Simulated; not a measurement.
**Angle-resolved view of the (100) face of fcc Cu (8-atom slab)**

How far below the vacuum do the levels of the (100) face of fcc Cu (8-atom slab) lie, and where along the normal do they sit?

What experiments report for this system:
- Work function, clean Cu(100) surface: 4.65 eV (UPS (He I) secondary electron cut-off, normal emission; single crystal cleaned by Ar+ bombardment and annealing in UHV). “Self-assembly of the chiral donor-acceptor molecule DCzDCN on Cu(100)”, 2023, arxiv:2310.19534.
- Work function, bare Cu(100) surface: 4.73 eV (clean single crystal surface, literature value; cited literature value, quoted in passing; measurement method and temperature not given). Quoted in “Contrasting Mechanisms for Photodissociation of Methyl Halides Adsorbed on Thin Films of C6H6 and C6F6”, 2021, arxiv:2101.10381.

Calculated with an electronic-structure code; DFT, PBEsol, plane-wave PAW, default files, scalar-relativistic.

### 1. The starting structure

The cell holds 8 atoms: 8 Cu. Cell: a = 2.556 Å, b = 3.615 Å, c = 25.652 Å, α = 90.0°, β = 90.0°, γ = 135.0°. It derives from Cu. How the cell was made: stoichiometric; both faces alike. Regions: L1, 1 atom (1 Cu); L2, 1 atom (1 Cu); L3, 1 atom (1 Cu); mid, 2 atoms (2 Cu); rest, 3 atoms (3 Cu). Vacuum lies along c.

### 2. Relaxing the atoms

Levels and vacuum steps follow bond lengths, so the atoms are relaxed first. 2 atoms are held to stand for the bulk.

File input.yaml:

```yaml
crystal:
  lattice:
    - [2.556191014, 0.0, 0.0]
    - [-2.556191014, 2.556191014, 0.0]
    - [0.0, 0.0, 25.6525]
  atoms:
    - { symbol: Cu, position: [1.0, 1.0, 0.746613391] }
    - { symbol: Cu, position: [1.0, 0.5, 0.676152422] }
    - { symbol: Cu, position: [1.0, 1.0, 0.605691453] }
    - { symbol: Cu, position: [1.0, 0.5, 0.535230484] }
    - { symbol: Cu, position: [1.0, 1.0, 0.464769516] }
    - { symbol: Cu, position: [1.0, 0.5, 0.394308547] }
    - { symbol: Cu, position: [1.0, 1.0, 0.323847578] }
    - { symbol: Cu, position: [1.0, 0.5, 0.253386609] }
kpoints:
  mp_grid: { grid: [16, 16, 1] }
scf:
  occupations: { method: fermi_dirac, width: 0.05 }
  n_extra_bands: 8
hamiltonian:
  xc: pbesol
  pseudopotentials: { kind: paw }
output:
  forces: true
  write_potential: true
  volumetric_format: []
relax:
  f_tol: 0.03
  max_steps: 45
  constraints: [{ sites: [3, 4] }]
```

Launch:

```bash
dft run input.yaml --threads 4 --pin off --max-ram 12288MiB --backend cpu --events-out ev --progress --plain --runs-dir out
```

Numbers of over 12 decimals in the logs are rounded to 6 here.

Output:

```text
scf.n_extra_bands = 8 over 76 filled bands (N_el = 152.0): the run solves 84 bands
Engine: dft, aarch64-unknown-linux-gnu
Pseudopotentials: kind: paw
Pseudopotential: Cu, paw, valence charge 19, recommended cutoff 420 eV (normal), Cu.paw
Functional definition: PBEsol
  exchange = pbesol_x
  correlation = pbesol_c
Crystal: 8 atoms, lattice volume = 167.616 Å³
Basis set: ecut = 420 eV, 3289 PW (Γ), exchange–correlation on 36×50×360 points (8 copies of the dense FFT grid, shifted against one another)
Bands: 84, of which v1, the nominal top of the filled ones, is band 76 counted from 1 (75 counted from 0)
Symmetry: 16 space group operations
Space group: P4/nmm (ITA 129), of the structure as read, at distance tolerance 5.5e-5 Å
k-points: 45 of 256
Non-local potential: Cu, projectors of the file, l = 0: 3, l = 1: 2, l = 2: 3, l = 3: 1
PAW form: soft (Blöchl's): semilocal exchange-correlation on the pseudo side does not see the compensation charge
PAW frozen core: Cu, regenerated for the run's functional, and the local potential with it (the file was generated under x = pbe(κ = 0.804, μ = 0.219515), c = pbe(β = 0.066725))
PAW one-centre angular grid: Cu, 590 points (default); XC on 64 Gauss nodes
Initial density: superposition of atomic densities (neutral atoms: chi_scale 0, normalization atom), corrected by the library's trained network
Initial wavefunctions: pseudopotential atomic-orbital guess
Functional: x = pbesol(κ = 0.804, μ = 0.123457), c = pbesol(β = 0.046)
SCF iter   1: F=—  HF=-52708.641691 eV  |F-HF|=—  |Δ(HF+E_count)|=         —  Δρ=1.66e-2  dr2=3.53e-1  ethr=1.77e-3  ⟨swp⟩=6.2  Hψ=14065  notcnv=0
preconditioner: auto → LDOS  [metal: Δε(μ)=0.079 eV  Ē_g=6.287 eV  σ=0.050 eV  W_gap=0.36  n_scr=56 (ndim 8)  ℏωp=26.9 eV  f_vac=0.407  D(μ)=2.97/eV (n_scr^D=14)  β→1.0]
SCF iter   2: F=—  HF=-52709.146691 eV  |F-HF|=—  |Δ(HF+E_count)|=   5.05e-1  Δρ=4.84e-2  dr2=2.11e0  ethr=2.32e-4  ⟨swp⟩=3.1  Hψ=10108  notcnv=0  defer=70  recentre
SCF iter   3: F=—  HF=-52708.586286 eV  |F-HF|=—  |Δ(HF+E_count)|=   5.60e-1  Δρ=3.01e-3  dr2=1.92e-2  ethr=2.32e-4  ⟨swp⟩=3.0  Hψ=8684  notcnv=0  defer=71
SCF iter   4: F=—  HF=-52708.584351 eV  |F-HF|=—  |Δ(HF+E_count)|=   1.93e-3  Δρ=2.12e-3  dr2=5.93e-3  ethr=1.26e-5  ⟨swp⟩=2.1  Hψ=6275  notcnv=0  defer=71
SCF iter   5: F=—  HF=-52708.583574 eV  |F-HF|=—  |Δ(HF+E_count)|=   7.78e-4  Δρ=3.71e-4  dr2=1.46e-4  ethr=3.90e-6  ⟨swp⟩=2.0  Hψ=5557  notcnv=0  defer=71
SCF iter   6: F=—  HF=-52708.583600 eV  |F-HF|=—  |Δ(HF+E_count)|=   2.64e-5  Δρ=1.81e-4  dr2=4.14e-5  ethr=9.62e-8  ⟨swp⟩=2.9  Hψ=6626  notcnv=0  defer=71
SCF iter   7: F=-52708.583620 eV  HF=-52708.583621 eV  |F-HF|=1.68e-6  |Δ(HF+E_count)|=   2.16e-5  Δρ=4.93e-5  dr2=5.29e-6  ethr=1.48e-8  ⟨swp⟩=12.1  Hψ=39501  notcnv=0
SCF 1 converged in 7 iterations: F = -52708.583620 eV  dr2 = 5.29e-6
  greatest PAW one-centre occupation: 1.000 electrons in one spin orbital (limit 2), on the Cu atom at site 7 (counted from 0), in its partial waves of l = 0
relax step   1: F+E_penalty+E_count = -52708.58361977 eV  Δ(F+E_penalty+E_count) = +0.000e0 eV  max|allowed force component| = 4.692e-1 eV/Å  Δτ_max = 0.0000 Å  (7 SCF iters, dr2 threshold 2.25e-5 eV, accepted)
Initial density: handed on by an earlier stage of this run
Initial wavefunctions: those handed on with the density
iter 1 solved again at ethr=9.51e-5 eV; its pass at ethr=3.10e-3 eV (dr2=1.45e-1 eV) is discarded
SCF iter   1: F=—  HF=-52708.684150 eV  |F-HF|=—  |Δ(HF+E_count)|=         —  Δρ=1.14e-2  dr2=1.40e-1  ethr=9.51e-5  ⟨swp⟩=2.0  Hψ=14212  notcnv=0  defer=71
preconditioner: auto → LDOS  [metal: Δε(μ)=0.062 eV  Ē_g=6.464 eV  σ=0.050 eV  W_gap=0.29  n_scr=56 (ndim 8)  ℏωp=26.9 eV  f_vac=0.414  D(μ)=2.72/eV (n_scr^D=12)  β→1.0]
SCF iter   2: F=—  HF=-52708.720590 eV  |F-HF|=—  |Δ(HF+E_count)|=   3.64e-2  Δρ=1.92e-2  dr2=3.74e-1  ethr=9.19e-5  ⟨swp⟩=2.8  Hψ=7459  notcnv=0  defer=71  recentre
SCF iter   3: F=—  HF=-52708.656048 eV  |F-HF|=—  |Δ(HF+E_count)|=   6.45e-2  Δρ=8.62e-3  dr2=9.75e-2  ethr=9.19e-5  ⟨swp⟩=2.6  Hψ=8123  notcnv=0  defer=73
SCF iter   4: F=—  HF=-52708.640138 eV  |F-HF|=—  |Δ(HF+E_count)|=   1.59e-2  Δρ=5.21e-4  dr2=2.73e-3  ethr=6.41e-5  ⟨swp⟩=2.0  Hψ=5780  notcnv=0  defer=73
SCF iter   5: F=—  HF=-52708.640278 eV  |F-HF|=—  |Δ(HF+E_count)|=   1.41e-4  Δρ=7.43e-4  dr2=5.25e-4  ethr=1.79e-6  ⟨swp⟩=2.4  Hψ=5839  notcnv=0  defer=73
SCF iter   6: F=—  HF=-52708.640151 eV  |F-HF|=—  |Δ(HF+E_count)|=   1.27e-4  Δρ=1.55e-4  dr2=2.13e-5  ethr=3.45e-7  ⟨swp⟩=2.0  Hψ=5576  notcnv=0  defer=73
SCF iter   7: F=—  HF=-52708.640172 eV  |F-HF|=—  |Δ(HF+E_count)|=   2.13e-5  Δρ=1.80e-4  dr2=3.80e-5  ethr=9.05e-9  ⟨swp⟩=12.8  Hψ=40465  notcnv=0
SCF iter   8: F=-52708.640158 eV  HF=-52708.640169 eV  |F-HF|=1.09e-5  |Δ(HF+E_count)|=   2.83e-6  Δρ=9.69e-5  dr2=9.87e-6  ethr=9.05e-9  ⟨swp⟩=9.8  Hψ=33457  notcnv=0
SCF 2 converged in 8 iterations: F = -52708.640158 eV  dr2 = 9.87e-6
relax step   2: F+E_penalty+E_count = -52708.64015848 eV  Δ(F+E_penalty+E_count) = -5.654e-2 eV  max|allowed force component| = 3.049e-1 eV/Å  Δτ_max = 0.0949 Å  (8 SCF iters, dr2 threshold 1.38e-5 eV, accepted)
SCF iter   1: F=—  HF=-52708.820348 eV  |F-HF|=—  |Δ(HF+E_count)|=         —  Δρ=2.12e-2  dr2=5.17e-1  ethr=2.68e-3  ⟨swp⟩=5.7  Hψ=9863  notcnv=0  defer=21
preconditioner: auto → LDOS  [metal: Δε(μ)=0.066 eV  Ē_g=6.560 eV  σ=0.050 eV  W_gap=0.32  n_scr=56 (ndim 8)  ℏωp=26.9 eV  f_vac=0.426  D(μ)=2.17/eV (n_scr^D=12)  β→1.0]
SCF iter   2: F=—  HF=-52708.978549 eV  |F-HF|=—  |Δ(HF+E_count)|=   1.58e-1  Δρ=3.67e-2  dr2=1.35e0  ethr=3.40e-4  ⟨swp⟩=3.0  Hψ=9765  notcnv=0  defer=79  recentre
SCF iter   3: F=—  HF=-52708.727748 eV  |F-HF|=—  |Δ(HF+E_count)|=   2.51e-1  Δρ=1.57e-2  dr2=3.20e-1  ethr=3.40e-4  ⟨swp⟩=3.0  Hψ=8092  notcnv=0  defer=79
SCF iter   4: F=—  HF=-52708.675777 eV  |F-HF|=—  |Δ(HF+E_count)|=   5.20e-2  Δρ=1.77e-3  dr2=5.03e-3  ethr=2.11e-4  ⟨swp⟩=2.1  Hψ=6439  notcnv=0  defer=79
SCF iter   5: F=—  HF=-52708.676072 eV  |F-HF|=—  |Δ(HF+E_count)|=   2.94e-4  Δρ=1.95e-3  dr2=3.65e-3  ethr=3.31e-6  ⟨swp⟩=3.0  Hψ=8862  notcnv=0  defer=79
SCF iter   6: F=—  HF=-52708.675355 eV  |F-HF|=—  |Δ(HF+E_count)|=   7.16e-4  Δρ=2.37e-4  dr2=8.18e-5  ethr=2.40e-6  ⟨swp⟩=2.0  Hψ=5603  notcnv=0  defer=79
SCF iter   7: F=—  HF=-52708.675480 eV  |F-HF|=—  |Δ(HF+E_count)|=   1.25e-4  Δρ=4.23e-4  dr2=2.52e-4  ethr=5.38e-8  ⟨swp⟩=3.0  Hψ=8194  notcnv=0  defer=79
SCF iter   8: F=—  HF=-52708.675464 eV  |F-HF|=—  |Δ(HF+E_count)|=   1.63e-5  Δρ=2.07e-4  dr2=5.32e-5  ethr=5.38e-8  ⟨swp⟩=2.0  Hψ=5597  notcnv=0  defer=79
SCF iter   9: F=-52708.675458 eV  HF=-52708.675458 eV  |F-HF|=8.84e-7  |Δ(HF+E_count)|=   5.39e-6  Δρ=4.37e-5  dr2=2.11e-6  ethr=3.82e-9  ⟨swp⟩=10.8  Hψ=35766  notcnv=0
SCF 3 converged in 9 iterations: F = -52708.675458 eV  dr2 = 2.11e-6
relax step   3: F+E_penalty+E_count = -52708.67545759 eV  Δ(F+E_penalty+E_count) = -3.530e-2 eV  max|allowed force component| = 4.087e-2 eV/Å  Δτ_max = 0.1614 Å  (9 SCF iters, dr2 threshold 5.81e-6 eV, accepted)
SCF iter   1: F=—  HF=-52708.676705 eV  |F-HF|=—  |Δ(HF+E_count)|=         —  Δρ=1.45e-3  dr2=1.92e-3  ethr=2.39e-5  ⟨swp⟩=3.3  Hψ=7477  notcnv=0  defer=78
preconditioner: auto → LDOS  [metal: Δε(μ)=0.035 eV  Ē_g=6.582 eV  σ=0.050 eV  W_gap=0.17  n_scr=56 (ndim 8)  ℏωp=26.9 eV  f_vac=0.426  D(μ)=2.37/eV (n_scr^D=12)  β→1.0]
SCF iter   2: F=—  HF=-52708.676524 eV  |F-HF|=—  |Δ(HF+E_count)|=   1.81e-4  Δρ=1.77e-3  dr2=3.46e-3  ethr=1.27e-6  ⟨swp⟩=2.8  Hψ=8405  notcnv=0  defer=79
SCF iter   3: F=—  HF=-52708.676612 eV  |F-HF|=—  |Δ(HF+E_count)|=   8.77e-5  Δρ=1.97e-3  dr2=4.16e-3  ethr=1.27e-6  ⟨swp⟩=2.9  Hψ=7341  notcnv=0  defer=79
SCF iter   4: F=—  HF=-52708.675981 eV  |F-HF|=—  |Δ(HF+E_count)|=   6.31e-4  Δρ=8.49e-4  dr2=7.23e-4  ethr=1.27e-6  ⟨swp⟩=2.0  Hψ=5320  notcnv=0  defer=79
SCF iter   5: F=—  HF=-52708.675830 eV  |F-HF|=—  |Δ(HF+E_count)|=   1.51e-4  Δρ=1.99e-4  dr2=3.97e-5  ethr=4.75e-7  ⟨swp⟩=2.0  Hψ=5274  notcnv=0  defer=79
SCF iter   6: F=—  HF=-52708.675894 eV  |F-HF|=—  |Δ(HF+E_count)|=   6.49e-5  Δρ=2.62e-5  dr2=7.32e-7  ethr=2.61e-8  ⟨swp⟩=2.2  Hψ=6188  notcnv=0  defer=79
SCF iter   7: F=—  HF=-52708.675895 eV  |F-HF|=—  |Δ(HF+E_count)|=   7.97e-7  Δρ=1.35e-5  dr2=2.39e-7  ethr=4.81e-10  ⟨swp⟩=3.0  Hψ=7502  notcnv=0  defer=79
SCF iter   8: F=-52708.675895 eV  HF=-52708.675895 eV  |F-HF|=1.08e-8  |Δ(HF+E_count)|=   1.92e-7  Δρ=5.99e-6  dr2=3.91e-8  ethr=6.58e-11  ⟨swp⟩=10.0  Hψ=28342  notcnv=0
SCF 4 converged in 8 iterations: F = -52708.675895 eV  dr2 = 3.91e-8
relax step   4: F+E_penalty+E_count = -52708.67589541 eV  Δ(F+E_penalty+E_count) = -4.378e-4 eV  max|allowed force component| = 8.982e-4 eV/Å  Δτ_max = 0.0140 Å  (8 SCF iters, accepted)
NSCF: frozen V_eff on 45 k-points
the band table was solved once a step of the walk had ended and its energy, with any forces and stress, was formed, with the checks that follow a solve (18126 applications of the Hamiltonian). They found nothing against the state; the energy, forces and stress were not computed again (output.eigenvalues in the input reference)
WARN: The output density's exchange-correlation potential varies sharply where the density is thin. Do not read a vacuum level from v_tot or v_xc, or from such a field of the output density. On a cell that repeats whose density bears no net charge and no dipole along the vacuum's axis use v_es (v_loc + v_h of the components); under efield.dipole_correction with no amplitude use v_es + v_field, which holds any externa [...]
SCF converged after 8 iterations
Free energy (F): -52708.675895 eV
Harris-Foulkes:  -52708.675895 eV  (|F-HF|=1.08e-8)
Internal energy: -52708.656110 eV  (E = F + TS)
E sigma→0 (E₀):  -52708.666003 eV
Entropy (-TS):   -0.019786 eV (-2.473 meV/atom)
Fermi energy:    7.357124 eV
--- Per-component energies (eV) ---
  E_band       = -4287.018903
  E_kinetic    = 2402.296867
  E_local      = -319081.723119  (includes V_loc(G=0)·N_el)
  E_nonlocal   = 3137.419190
  E_hartree    = 156889.718712
  E_xc         = -710.807563
  E_vxc        = -921.215540  (∫ρ·V_xc dr)
  E_paw        = -13014.909652  (= ΣΔE_a)
  E_vpaw       = -3603.240546  (= ΣTr[D̂ρ^β])
  E_aug_tail   = 0.002060  (compensation charges beyond the density's cutoff)
  E_ewald      = 117667.697778
  E_core_change = 1.649618  (= ΣΔE_core)
  E_smearing   = -0.019786  (= −TS)
  E_closure    = 0.000000  (closes the sum)
  Σ components = -52708.675895   (vs F -52708.675895, Δ=0.00e0)
--- Forces (eV/Å), atoms counted from 1 ---
  atom   1  Cu    -0.00000000     0.00000000    -0.00028310
  atom   2  Cu     0.00000000     0.00000000    -0.00007140
  atom   3  Cu     0.00000000    -0.00000000    -0.00089822
  atom   4  Cu    -0.00000000    -0.00000000    -0.26038046
  atom   5  Cu    -0.00000000    -0.00000000     0.26038046
  atom   6  Cu     0.00000000    -0.00000000     0.00089822
  atom   7  Cu     0.00000000     0.00000000     0.00007140
  atom   8  Cu    -0.00000000     0.00000000     0.00028310
  max |Σ_I F_I| component: 5.98e-17 eV/Å
--- Band table (eV; the first three rows and the last of 45) ---
  k-point 0: bands = [... 72 lower, 5.8406, 5.8406, 5.8870, 5.8881, 5.9159, 5.9159, 6.7415, 8.1649, ... 4 higher]
  k-point 1: bands = [... 72 lower, 5.7911, 5.8441, 5.8469, 5.8708, 5.8886, 5.9294, 6.9642, 8.3509, ... 4 higher]
  k-point 2: bands = [... 72 lower, 5.7254, 5.7993, 5.8085, 5.9110, 5.9242, 6.2504, 7.4431, 8.8282, ... 4 higher]
  k-point 44: bands = [... 72 lower, 8.9415, 8.9415, 9.8584, 9.8584, 11.2014, 11.2014, 12.6837, 12.6837, ... 4 higher]
--- Relaxed structure (4 steps of the walk, 4 accepted, 0 SCFs on fresh bases) ---
  F+E_penalty+E_count = -52708.67589541 eV   max|allowed force component| = 8.982e-4 eV/Å
  atoms:
    - { symbol: Cu, position: [1.0, 1.0, 0.737168] }
    - { symbol: Cu, position: [1.0, 0.5, 0.671306] }
    - { symbol: Cu, position: [1.0, 1.0, 0.603049] }
    - { symbol: Cu, position: [1.0, 0.5, 0.535230484] }
    - { symbol: Cu, position: [1.0, 1.0, 0.464769516] }
    - { symbol: Cu, position: [1.0, 0.5, 0.396951] }
    - { symbol: Cu, position: [1.0, 1.0, 0.328694] }
    - { symbol: Cu, position: [1.0, 0.5, 0.262832] }
```

Run time: 51 s. Hardware: 4 threads of Arm Neoverse V1, shared host; peak memory 0.9 GiB.

Relaxation path:

```
step  energy less that of the first step (eV)  largest force component (eV/Å)
   1                                   0.0000                          0.4692
   2                                  -0.0565                          0.3049
   3                                  -0.0918                          0.0409
   4                                  -0.0923                          0.0009
```

The run keeps the 16 symmetry operations that it works with, so distortions that break them were not tested.

The atoms that moved most (Å):

```
atom     dx     dy      dz  length
 Cu1  0.000  0.000  -0.242   0.242
 Cu8  0.000  0.000   0.242   0.242
 Cu2  0.000  0.000  -0.124   0.124
 Cu7  0.000  0.000   0.124   0.124
 Cu6  0.000  0.000   0.068   0.068
 Cu3  0.000  0.000  -0.068   0.068
```

Numbers from this step:

```yaml
free_energy: -52708.6759 eV
energy_at_zero_smearing: -52708.6660 eV
smearing_term_ts: 0.01979 eV
fermi_energy: 7.357 eV
symmetry_operations: 16
work_function_upper_face: 4.648 eV
work_function_lower_face: 4.648 eV
```

The relaxation ends 12 meV an atom lower, with a largest force component of 9.0e-4 eV/Å on the free atoms.

(Continued in part 2 of 3.)

[Logs are printed without paths, hosts, clocks, repeated set-up lines and the standing remarks that a program may print on its own settings, such as how far it seeks lower states.]

[Hosts, paths, dates, database ids (printed as entryN), source tags and the programs' standing remarks are cut or masked in the printed files.]

[Maps of the electrostatic potential energy from the program leave out the sawtooth potential of an applied field or a dipole correction, so their vacuum need not be flat; work functions include it.]
